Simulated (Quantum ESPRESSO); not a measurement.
Records of electronic-structure calculations.

**CsBr (Pm-3m): phonons by linear response**

Symmetry: Pm-3m, No. 221, cubic system. Conventional cell: a = 4.138 Å, b = 4.138 Å, c = 4.138 Å, α = 90.00°, β = 90.00°, γ = 90.00°. Nearest to Cs lie 8 Br at 3.58 Å. Nearest to Br lie 8 Cs at 3.58 Å. Farther neighbours and most contacts between anions are not listed.

```yaml
method: DFT LDA, scalar-relativistic, plane waves, PseudoDojo norm-conserving pseudopotentials
program: Quantum ESPRESSO 7.5
settings_of_one_run: cutoff 53 Ry, 8×8×8 k-mesh, fixed occupations, response threshold 1.00e-18, field response on, 4×4×4 q-mesh
notes: The database entry behind the starting cell differs from later determinations by our own check (0.1 to 0.3 % short, probably kX units). These are harmonic frequencies at zero temperature: anharmonic shifts and linewidths and thermal expansion are left out. Spin-orbit coupling is left out, which can matter for the heavy elements here.
space_group_after_relaxation: Pm-3m
volume_per_atom: 35.4 Å³
gap_on_the_k_mesh: 4.53 eV
highest_optical_zone_centre_mode_no_lo_to_term: 81.7 cm⁻¹
highest_mode_moved_by_the_lo_to_term: 118.2 cm⁻¹
mean_high_frequency_dielectric_constant: 3.39
largest_born_charge_in_size_third_of_the_trace: 1.33 e
mean_static_dielectric_constant: 7.08
q_mesh: 4×4×4
lowest_mode_on_the_q_mesh_acoustic_ones_at_the_zone_centre_apart: 30.2 cm⁻¹
zero_point_energy_per_atom: 12.6 meV
heat_capacity_at_300_k: 24.7 J/(mol atoms K)
vibrational_entropy_at_300_k: 54.5 J/(mol atoms K)
imaginary_modes_on_the_q_mesh: none
```

CsBr (Pm-3m) is dynamically stable on the 4×4×4 mesh; its spectrum reaches 118 cm⁻¹. At the LDA level the optical modes of CsBr (Pm-3m) at the zone centre (no LO-TO term) lie at 82 cm⁻¹.

Measured cost of this study's runs, whether or not they are used above (LDA, CsBr, 2 atoms), on shared hosts:

| program | run | k-mesh | cutoff | q-mesh | hardware | runs | wall time |
| --- | --- | --- | --- | --- | --- | --- | --- |
| Quantum ESPRESSO's pw.x | SCF | 4×4×4 | 53 Ry | – | 4 MPI ranks of Arm Neoverse V1 | 1 | 2.6 s |
| Quantum ESPRESSO's pw.x | cell relaxation | 6×6×6 | 64 Ry | – | 4 MPI ranks of Arm Neoverse V1 | 1 | 42 s |
| Quantum ESPRESSO's pw.x | SCF | 8×8×8 | 53 Ry | – | 4 MPI ranks of Arm Neoverse V1 | 3 | 6.8 to 7.8 s each |
| Quantum ESPRESSO's ph.x | phonons by linear response | 8×8×8 | 53 Ry | 4×4×4 | 4 MPI ranks of Arm Neoverse V1 | 1 | 38 min |
| Quantum ESPRESSO's q2r.x | real-space force constants | 8×8×8 | 53 Ry | 4×4×4 | 1 thread of Arm Neoverse V1 | 1 | 0.51 s |
| Quantum ESPRESSO's matdyn.x | phonon dispersion | 8×8×8 | 53 Ry | 4×4×4 | 1 thread of Arm Neoverse V1 | 2 | 0.51 to 0.52 s each |
| Quantum ESPRESSO's matdyn.x | phonon density of states | 8×8×8 | 53 Ry | 4×4×4 | 1 thread of Arm Neoverse V1 | 1 | 1.8 s |
| Quantum ESPRESSO's dynmat.x | zone-centre modes, IR and Raman | 8×8×8 | 53 Ry | – | 1 thread of Arm Neoverse V1 | 3 | 0.44 to 0.45 s each |
| Quantum ESPRESSO's dynmat.x | zone-centre modes, IR and Raman (altered settings) | 8×8×8 | 53 Ry | – | 1 thread of Arm Neoverse V1 | 1 | 0.45 s |
| Quantum ESPRESSO's ph.x | phonons by linear response | 8×8×8 | 53 Ry | – | 4 MPI ranks of Arm Neoverse V1 | 2 | 82 s to 1.7 min each |

Each time is that of one step. Some steps read the files of earlier runs, which need not all be listed here.

[Host names and launcher messages were left out of these logs when they were recorded.]

[Logs are printed without paths, hosts, clocks, repeated set-up lines and the standing remarks that a program may print on its own settings, such as how far it seeks lower states.]

[Hosts, paths, dates, database ids (printed as entryN), source tags and the programs' standing remarks are cut or masked in the printed files.]
